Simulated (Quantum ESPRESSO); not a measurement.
# GaAs (F-43m): modes at Γ and the response to a field, part 2 of 2

Aim: the zone-centre modes of GaAs (F-43m).

Quantum ESPRESSO 7.5; DFT LDA, scalar-relativistic, plane waves, PseudoDojo norm-conserving pseudopotentials.

So far. Step 2 (A probe with smearing): A gap of 0.28 eV on this mesh is too small to trust, so smearing is kept; the start stands at -2.1 GPa. Step 4 (Ground state): The cell stands at -0.15 GPa, close enough for phonons. The relaxed cell has a = 5.601 Å (conventional setting).

## (6) Linear response at Γ

At q = 0 one unit cell holds all displacements; symmetry groups them into irreducible representations that are solved one by one. The response to a field gives ε∞ and the Born charges, which polar modes need.

Input file ph.in:

```
phonons
&inputph
   prefix = 'x'
   outdir = './tmp'
   fildyn = 'g.dyn'
   tr2_ph = 1.0d-18
   epsil = .true.
/
0.000000000000 0.000000000000 0.000000000000
```

Run with:

```console
> OMP_NUM_THREADS=1 mpirun -n 4 ph.x -nk 4 -in ph.in > ph.out
```

The log of the run:

```text
[banners, grids, parts of the stress and lines that vanish by symmetry left out]
[banner, memory and clock lines left out]
Program PHONON v.7.5

     ./tmp/x.save/

     IMPORTANT: XC functional enforced from input :
     Exchange-correlation= PW
                           (   1   4   0   0   0   0   0)
     Any further DFT definition will be discarded
     Please, verify this is what you really want

     G-vector sticks info

     Reading collected, re-writing distributed wavefunctions in ./tmp/

     Number and degeneracy of irreps per q-point
       N         xq(1)         xq(2)         xq(3)   N irreps
       1   0.000000000   0.000000000   0.000000000       2
        3   3

     Calculation of q =    0.0000000   0.0000000   0.0000000

     phonons

     bravais-lattice index     =            0
     lattice parameter (alat)  =       7.4843  a.u.
     unit-cell volume          =     296.4440 (a.u.)^3
     number of atoms/cell      =            2
     number of atomic types    =            2
     kinetic-energy cut-off    =      80.0000  Ry
     charge density cut-off    =     320.0000  Ry
     convergence threshold     =      1.0E-18
     beta                      =       0.7000
     number of iterations used =            4
     Exchange-correlation= PW
                           (   1   4   0   0   0   0   0)

     celldm(1)=    7.48432  celldm(2)=    0.00000  celldm(3)=    0.00000
     celldm(4)=    0.00000  celldm(5)=    0.00000  celldm(6)=    0.00000

     crystal axes: (cart. coord. in units of alat)
               a(1) = (  0.0000  0.7071  0.7071 )
               a(2) = (  0.7071  0.0000  0.7071 )
               a(3) = (  0.7071  0.7071  0.0000 )

     reciprocal axes: (cart. coord. in units 2 pi/alat)
               b(1) = ( -0.7071  0.7071  0.7071 )
               b(2) = (  0.7071 -0.7071  0.7071 )
               b(3) = (  0.7071  0.7071 -0.7071 )

     Atoms inside the unit cell:

     Cartesian axes

     site n.  atom      mass           positions (alat units)
        1  Ga     69.7230   tau(    1) = (    0.00000    0.00000    0.00000  )
        2  As     74.9216   tau(    2) = (    0.35355    0.35355    0.35355  )

     Computing dynamical matrix for
                    q = (   0.0000000   0.0000000   0.0000000 )

     25 Sym.Ops. (with q -> -q+G )

     G cutoff =  454.0413  (  28763 G-vectors)     FFT grid: ( 45, 45, 45)
     number of k points=    47
                       cart. coord. in units 2pi/alat
        k(    1) = (   0.0000000   0.0000000   0.0000000), wk =   0.0020000
        k(    2) = (   0.0707107   0.0707107  -0.0707107), wk =   0.0160000
        k(    3) = (   0.1414214   0.1414214  -0.1414214), wk =   0.0160000
        [... further k-points left out ...]

     PseudoPot. # 1 for Ga read from file:
     ./pseudo/Ga.upf
     Pseudo is Norm-conserving + core correction, Zval = 13.0
     Using radial grid of 1858 points,  6 beta functions with:
                l(1) =   0
                l(2) =   0
                l(3) =   1
                l(4) =   1
                l(5) =   2
                l(6) =   2

     PseudoPot. # 2 for As read from file:
     ./pseudo/As.upf
     Pseudo is Norm-conserving + core correction, Zval = 15.0
     Using radial grid of 1326 points,  6 beta functions with:
                l(1) =   0
                l(2) =   0
                l(3) =   1
                l(4) =   1
                l(5) =   2
                l(6) =   2

     Mode symmetry, T_d (-43m)  point group:

     Electric field:
     Dielectric constant
     Born effective charges as d Force / d E

     Atomic displacements:
     There are    2 irreducible representations

     Representation     1      3 modes -  To be done

     Representation     2      3 modes -  To be done

     Alpha used in Ewald sum =   2.8000

     Electric Fields Calculation

      iter #   1   av.it.:   8.7
      thresh= 1.000E-02 alpha_mix =  0.700 |ddv_scf|^2 =  1.152E-07

      iter #   2   av.it.:  15.9
      thresh= 3.394E-05 alpha_mix =  0.700 |ddv_scf|^2 =  4.148E-09

      iter #   3   av.it.:  16.0
      thresh= 6.440E-06 alpha_mix =  0.700 |ddv_scf|^2 =  4.158E-10

      iter #   4   av.it.:  16.0
      thresh= 2.039E-06 alpha_mix =  0.700 |ddv_scf|^2 =  1.029E-11

      iter #   5   av.it.:  15.9
      thresh= 3.208E-07 alpha_mix =  0.700 |ddv_scf|^2 =  1.005E-13

      iter #   6   av.it.:  16.6
      thresh= 3.170E-08 alpha_mix =  0.700 |ddv_scf|^2 =  1.168E-14

      iter #   7   av.it.:  16.4
      thresh= 1.081E-08 alpha_mix =  0.700 |ddv_scf|^2 =  9.457E-17

      iter #   8   av.it.:  16.6
      thresh= 9.725E-10 alpha_mix =  0.700 |ddv_scf|^2 =  1.640E-18

      iter #   9   av.it.:  16.3
      thresh= 1.281E-10 alpha_mix =  0.700 |ddv_scf|^2 =  5.128E-20

     End of electric fields calculation

          Dielectric constant in cartesian axis

          (      23.609064209       0.000000000       0.000000000 )
          (      -0.000000000      23.609064209       0.000000000 )
          (      -0.000000000       0.000000000      23.609064209 )

          Effective charges (d Force / dE) in cartesian axis without acoustic sum rule applied (asr)

           atom    1  Ga    Mean Z*:        2.06862
      Ex  (        2.06862       -0.00000       -0.00000 )
      Ey  (       -0.00000        2.06862        0.00000 )
      Ez  (       -0.00000       -0.00000        2.06862 )
           atom    2  As    Mean Z*:       -2.19024
      Ex  (       -2.19024       -0.00000       -0.00000 )
      Ey  (       -0.00000       -2.19024       -0.00000 )
      Ez  (       -0.00000       -0.00000       -2.19024 )

          Effective charges Sum: Mean:       -0.12162
             -0.12162       -0.00000       -0.00000
             -0.00000       -0.12162       -0.00000
             -0.00000       -0.00000       -0.12162

          Effective charges (d Force / dE) in cartesian axis with asr applied:
           atom    1  Ga    Mean Z*:        2.12943
      E*x (        2.12943        0.00000        0.00000 )
      E*y (        0.00000        2.12943        0.00000 )
      E*z (        0.00000        0.00000        2.12943 )
           atom    2  As    Mean Z*:       -2.12943
      E*x (       -2.12943       -0.00000       -0.00000 )
      E*y (       -0.00000       -2.12943       -0.00000 )
      E*z (       -0.00000       -0.00000       -2.12943 )

     Representation #   1 modes #   1   2   3

     Self-consistent Calculation

      iter #   1   av.it.:  10.3
      thresh= 1.000E-02 alpha_mix =  0.700 |ddv_scf|^2 =  4.355E-06

      iter #   2   av.it.:  16.5
      thresh= 2.087E-04 alpha_mix =  0.700 |ddv_scf|^2 =  1.100E-06

      iter #   3   av.it.:  16.0
      thresh= 1.049E-04 alpha_mix =  0.700 |ddv_scf|^2 =  7.290E-10

      iter #   4   av.it.:  16.2
      thresh= 2.700E-06 alpha_mix =  0.700 |ddv_scf|^2 =  8.497E-11

      iter #   5   av.it.:  16.1
      thresh= 9.218E-07 alpha_mix =  0.700 |ddv_scf|^2 =  7.079E-13

[...]
End of self-consistent calculation

     Convergence has been achieved

     Representation #   2 modes #   4   5   6

     Self-consistent Calculation

[...]
iter #   3   av.it.:  15.8
      thresh= 9.074E-05 alpha_mix =  0.700 |ddv_scf|^2 =  6.009E-10

      iter #   4   av.it.:  16.9
      thresh= 2.451E-06 alpha_mix =  0.700 |ddv_scf|^2 =  3.970E-11

      iter #   5   av.it.:  16.0
      thresh= 6.301E-07 alpha_mix =  0.700 |ddv_scf|^2 =  2.635E-12

      iter #   6   av.it.:  16.4
      thresh= 1.623E-07 alpha_mix =  0.700 |ddv_scf|^2 =  5.261E-15

      iter #   7   av.it.:  15.9
      thresh= 7.253E-09 alpha_mix =  0.700 |ddv_scf|^2 =  2.504E-16

      iter #   8   av.it.:  16.3
      thresh= 1.582E-09 alpha_mix =  0.700 |ddv_scf|^2 =  4.155E-18

      iter #   9   av.it.:  16.4
      thresh= 2.038E-10 alpha_mix =  0.700 |ddv_scf|^2 =  2.956E-20

     End of self-consistent calculation

     Convergence has been achieved

     Number of q in the star =    1
     List of q in the star:
          1   0.000000000   0.000000000   0.000000000

          Dielectric constant in cartesian axis

          (      23.609064209       0.000000000       0.000000000 )
          (      -0.000000000      23.609064209       0.000000000 )
          (      -0.000000000       0.000000000      23.609064209 )

          Effective charges (d Force / dE) in cartesian axis without acoustic sum rule applied (asr)

           atom    1  Ga    Mean Z*:        2.06862
      Ex  (        2.06862       -0.00000       -0.00000 )
      Ey  (       -0.00000        2.06862        0.00000 )
      Ez  (       -0.00000       -0.00000        2.06862 )
           atom    2  As    Mean Z*:       -2.19024
      Ex  (       -2.19024       -0.00000       -0.00000 )
      Ey  (       -0.00000       -2.19024       -0.00000 )
      Ez  (       -0.00000       -0.00000       -2.19024 )

          Effective charges Sum: Mean:       -0.12162
             -0.12162       -0.00000       -0.00000
             -0.00000       -0.12162       -0.00000
             -0.00000       -0.00000       -0.12162

          Effective charges (d Force / dE) in cartesian axis with asr applied:
           atom    1  Ga    Mean Z*:        2.12943
      E*x (        2.12943        0.00000        0.00000 )
      E*y (        0.00000        2.12943        0.00000 )
      E*z (        0.00000        0.00000        2.12943 )
           atom    2  As    Mean Z*:       -2.12943
      E*x (       -2.12943       -0.00000       -0.00000 )
      E*y (       -0.00000       -2.12943       -0.00000 )
      E*z (       -0.00000       -0.00000       -2.12943 )

     Diagonalizing the dynamical matrix

     q = (    0.000000000   0.000000000   0.000000000 )

 **************************************************************************
     freq (    1) =      -0.052271 [THz] =      -1.743590 [cm-1]
     freq (    2) =      -0.052271 [THz] =      -1.743590 [cm-1]
     freq (    3) =      -0.052271 [THz] =      -1.743590 [cm-1]
     freq (    4) =       8.069049 [THz] =     269.154492 [cm-1]
     freq (    5) =       8.069049 [THz] =     269.154492 [cm-1]
     freq (    6) =       8.069049 [THz] =     269.154492 [cm-1]
 **************************************************************************

     Mode symmetry, T_d (-43m)  point group:

     freq (   1-   3) =         -1.7  [cm-1]   --> T_2  G_15 P_4   I+R
     freq (   4-   6) =        269.2  [cm-1]   --> T_2  G_15 P_4   I+R
```

Wall time 6.9 min (4 MPI ranks of Intel Xeon Platinum 8375C at 2.90GHz (Ice Lake), shared host).

This step gave:

```
miss of the charge sum rule                                       : 0.1216 e
largest acoustic frequency at the zone centre before the sum rule : -1.74 cm⁻¹
highest optical zone-centre mode (no LO-TO term)                  : 269.1 cm⁻¹
lowest optical zone-centre mode                                   : 269.1 cm⁻¹
mean high-frequency dielectric constant                           : 23.61
largest Born charge in size (third of the trace)                  : 2.190 e
```

Born charge (rows field, columns displacement), before the sum rule (e), principal values of the symmetric part by kind of site:

| atom | atoms with these values | low | middle | high | mean |
| --- | --- | --- | --- | --- | --- |
| Ga1 | 1 | 2.07 | 2.07 | 2.07 | 2.07 |
| As2 | 1 | -2.19 | -2.19 | -2.19 | -2.19 |

In full for Ga1:

```
2.07 0.00 0.00
0.00 2.07 0.00
0.00 0.00 2.07
```

High-frequency dielectric tensor:

```
23.61  0.00  0.00
 0.00 23.61  0.00
 0.00  0.00 23.61
```

The acoustic modes at Γ come out as far as 1.7 cm⁻¹ from zero, where they should vanish, a small numerical error; the Born charges miss their sum rule by 0.12 e, too much: mesh or cutoff is short for the field response.

## (7) Zone-centre analysis

A rigid shift of the crystal must cost nothing, but grids and finite bases break this; the acoustic sum rule is imposed before the matrix is diagonalised again. With Born charges the intensities follow, and the static dielectric tensor.

Input file dynmat.in:

```
&input
   fildyn = 'g.dyn'
   asr = 'simple'
   fileig = 'dynmat.eig'
   lperm = .true.
/
```

Run with:

```console
> dynmat.x -in dynmat.in > dynmat.out
```

The log of the run:

```text
[banner, memory and clock lines left out]
Program DYNMAT v.7.5

     Reading Dynamical Matrix from file g.dyn
     ...Force constants read
     ...epsilon and Z* read
     A direction for q was not specified:TO-LO splitting will be absent

     Polarizability (A^3 units)
     multiply by 0.117146 for Clausius-Mossotti correction
        79.034870   -0.000000   -0.000000
         0.000000   79.034870    0.000000
         0.000000    0.000000   79.034870

     IR activities are in (D/A)^2/amu units

# mode   [cm-1]    [THz]      IR
    1     -0.00   -0.0000    0.0000
    2     -0.00   -0.0000    0.0000
    3     -0.00   -0.0000    0.0000
    4    269.16    8.0692    2.8968
    5    269.16    8.0692    2.8968
    6    269.16    8.0692    2.8968

Electronic dielectric permittivity tensor (relative, adimensional)
        23.609064   -0.000000   -0.000000
         0.000000   23.609064    0.000000
         0.000000    0.000000   23.609064

 ... with zone-center polar mode contributions
        25.550406   -0.000000   -0.000000
        -0.000000   25.550406   -0.000000
        -0.000000   -0.000000   25.550406
```

Elapsed: 0.64 s, on 1 thread.

This step gave:

```yaml
highest_optical_zone_centre_mode_no_lo_to_term: 269.2 cm⁻¹
lowest_optical_zone_centre_mode: 269.2 cm⁻¹
mean_static_dielectric_constant: 25.55
```

Unit eigenvectors of the mass-weighted matrix after the sum rule; no LO-TO term. The modes at Γ (shares of kinetic energy by element, %):

| mode | frequency (cm⁻¹) | symmetry | Ga % | As % |
| --- | --- | --- | --- | --- |
| 1 | 0.0 | acoustic | 48 | 52 |
| 2 | 0.0 | acoustic | 48 | 52 |
| 3 | 0.0 | acoustic | 48 | 52 |
| 4 | 269.2 | T2 | 52 | 48 |
| 5 | 269.2 | T2 | 52 | 48 |
| 6 | 269.2 | T2 | 52 | 48 |

Displacements in mode 4 (269.2 cm⁻¹), the largest set to 1:
```
Ga1  0.00  1.00  0.00
As2  0.00 -0.93  0.00
```

Degenerate modes summed, no LO-TO term. Lines of the infrared spectrum (strongest = 100):

| position (cm⁻¹) | lines merged | label | IR intensity, relative |
| --- | --- | --- | --- |
| 269 | 3 | T2 | 100 |

Static dielectric tensor (ions relaxed, fixed cell):

```
25.55  0.00  0.00
 0.00 25.55  0.00
 0.00  0.00 25.55
```

The rule moves no optical mode by more than 0.1 cm⁻¹.

## (8) Sum rules set otherwise: a sum rule for molecules or wires on a crystal

This rule also removes rotations, which suits molecules and not a crystal; it is tried to see the harm.

Input file dynmat.in:

```
&input
   fildyn = 'g.dyn'
   asr = 'zero-dim'
   fileig = 'dynmat.eig'
   lperm = .true.
/
```

Run with:

```console
> dynmat.x -in dynmat.in > dynmat.out
```

The log of the run:

```text
[banner, memory and clock lines left out]
Program DYNMAT v.7.5

     Reading Dynamical Matrix from file g.dyn
     ...Force constants read
     ...epsilon and Z* read
     Acoustic Sum Rule: || Z*(ASR) - Z*(orig)|| =    4.261461E+00
     Acoustic Sum Rule: ||dyn(ASR) - dyn(orig)||=    5.600774E-01
     A direction for q was not specified:TO-LO splitting will be absent

     Polarizability (A^3 units)
     multiply by 0.117146 for Clausius-Mossotti correction
        79.034870   -0.000000   -0.000000
         0.000000   79.034870    0.000000
         0.000000    0.000000   79.034870

     IR activities are in (D/A)^2/amu units

# mode   [cm-1]    [THz]      IR
    1     -0.00   -0.0000    0.0000
    2     -0.00   -0.0000    0.0000
    3     -0.00   -0.0000    0.0000
    4      0.00    0.0000    0.0000
    5      0.00    0.0000    0.0000
    6    269.15    8.0690    2.8968

Electronic dielectric permittivity tensor (relative, adimensional)
        23.609064   -0.000000   -0.000000
         0.000000   23.609064    0.000000
         0.000000    0.000000   23.609064

 ... with zone-center polar mode contributions
        24.256205    0.647141    0.647141
         0.647141   24.256205    0.647141
         0.647141    0.647141   24.256205
```

The job ended after 0.63 s (1 thread).

The program raised no error, yet the settings are not those of a careful run.

The fault: a sum rule for molecules or wires on a crystal; 2 optical modes are projected out to zero frequency, as if they were rotations, and the static dielectric tensor is spoilt.

For a crystal the rule has to be 'simple' or 'crystal'.

Zone-centre frequencies as printed; negative means imaginary. Modes:

| mode | frequency (cm⁻¹) |
| --- | --- |
| 1 | 0 |
| 2 | 0 |
| 3 | 0 |
| 4 | 0 |
| 5 | 0 |
| 6 | 269.1 |

## (9) Sum rules set otherwise (asr no)

Without the rule the raw error of the acoustic modes shows.

Input file dynmat.in:

```
&input
   fildyn = 'g.dyn'
   asr = 'no'
   fileig = 'dynmat.eig'
   lperm = .true.
/
```

Run with:

```console
> dynmat.x -in dynmat.in > dynmat.out
```

The log of the run:

```text
[banner, memory and clock lines left out]
Program DYNMAT v.7.5

     Reading Dynamical Matrix from file g.dyn
     ...Force constants read
     ...epsilon and Z* read
     A direction for q was not specified:TO-LO splitting will be absent

     Polarizability (A^3 units)
     multiply by 0.117146 for Clausius-Mossotti correction
        79.034870   -0.000000   -0.000000
         0.000000   79.034870    0.000000
         0.000000    0.000000   79.034870

     IR activities are in (D/A)^2/amu units

# mode   [cm-1]    [THz]      IR
    1     -1.74   -0.0523    0.0024
    2     -1.74   -0.0523    0.0024
    3     -1.74   -0.0523    0.0024
    4    269.15    8.0690    2.8908
    5    269.15    8.0690    2.8908
    6    269.15    8.0690    2.8908

Electronic dielectric permittivity tensor (relative, adimensional)
        23.609064   -0.000000   -0.000000
         0.000000   23.609064    0.000000
         0.000000    0.000000   23.609064

 ... with zone-center polar mode contributions
        25.546484    0.000000    0.000000
         0.000000   25.546484    0.000000
         0.000000    0.000000   25.546484
```

Elapsed: 0.64 s, on 1 thread.

This step gave:

| Quantity | Value |
| --- | --- |
| highest optical zone-centre mode (no LO-TO term) | 269.1 cm⁻¹ |
| lowest optical zone-centre mode | 269.1 cm⁻¹ |

Zone-centre frequencies as printed; negative means imaginary. Modes:

| mode | frequency (cm⁻¹) |
| --- | --- |
| 1 | -1.74 |
| 2 | -1.74 |
| 3 | -1.74 |
| 4 | 269.1 |
| 5 | 269.1 |
| 6 | 269.1 |

Against the first rule no mode moves by more than 1.8 cm⁻¹.

## (10) Modes along a direction of q (1 0 0)

A longitudinal polar mode sets up a macroscopic field that stiffens it; the term hangs on the direction from which q goes to zero.

Input file dynmat.in:

```
&input
   fildyn = 'g.dyn'
   asr = 'simple'
   fileig = 'dynmat.eig'
   q(1) = 1.0
   q(2) = 0.0
   q(3) = 0.0
/
```

Run with:

```console
> dynmat.x -in dynmat.in > dynmat.out
```

The log of the run:

```text
[banner, memory and clock lines left out]
Program DYNMAT v.7.5

     Reading Dynamical Matrix from file g.dyn
     ...Force constants read
     ...epsilon and Z* read

     Polarizability (A^3 units)
     multiply by 0.117146 for Clausius-Mossotti correction
        79.034870   -0.000000   -0.000000
         0.000000   79.034870    0.000000
         0.000000    0.000000   79.034870

     IR activities are in (D/A)^2/amu units

# mode   [cm-1]    [THz]      IR
    1     -0.00   -0.0000    0.0000
    2      0.00    0.0000    0.0000
    3      0.00    0.0000    0.0000
    4    269.16    8.0692    2.8968
    5    269.16    8.0692    2.8968
    6    280.01    8.3944    2.8968
```

Run time: 0.63 s. Hardware: 1 thread.

Read from the output:

- highest mode moved by the LO-TO term: 280.0 cm⁻¹

Zone-centre frequencies as printed; negative means imaginary. Modes:

| mode | frequency (cm⁻¹) |
| --- | --- |
| 1 | 0 |
| 2 | 0 |
| 3 | 0 |
| 4 | 269.2 |
| 5 | 269.2 |
| 6 | 280 |

The field moves one mode, from 269 to 280 cm⁻¹; the others stay.

## (11) Outcome

| Item | Value |
| --- | --- |
| space group after relaxation | F-43m |
| volume per atom | 22.0 Å³ |
| gap on the k-mesh | 0.492 eV |
| highest optical zone-centre mode (no LO-TO term) | 269.2 cm⁻¹ |
| highest mode moved by the LO-TO term (probably not converged in the k mesh) | 280.0 cm⁻¹ |
| mean high-frequency dielectric constant (probably not converged in the k mesh) | 23.6 |
| largest Born charge in size (third of the trace) (probably not converged in the k mesh) | 2.19 e |
| mean static dielectric constant (probably not converged in the k mesh) | 25.6 |
| imaginary optical modes at the zone centre (no q mesh in this session) | none |

**Reading.** At the LDA level the optical modes of GaAs (F-43m) at the zone centre (no LO-TO term) lie at 269 cm⁻¹. Along the directions run, the highest mode that the macroscopic field moves lies at 280 cm⁻¹. Lattice motion raises the mean dielectric constant from 23.61 to 25.55. The Born charges miss their sum rule by 0.12 e, a sign that the k mesh or the cutoff is short for the field response. ε∞, the Born charges and what follows from them are probably not converged in the k mesh. The Lyddane-Sachs-Teller relation holds: (ωLO/ωTO)² is 1.08 and ε₀/ε∞ is 1.08. These are harmonic frequencies at zero temperature: anharmonic shifts and linewidths and thermal expansion are left out.

[Host names and launcher messages were left out of these logs when they were recorded.]

[Logs are printed without paths, hosts, clocks, repeated set-up lines and the standing remarks that a program may print on its own settings, such as how far it seeks lower states.]

[Hosts, paths, dates, database ids (printed as entryN), source tags and the programs' standing remarks are cut or masked in the printed files.]
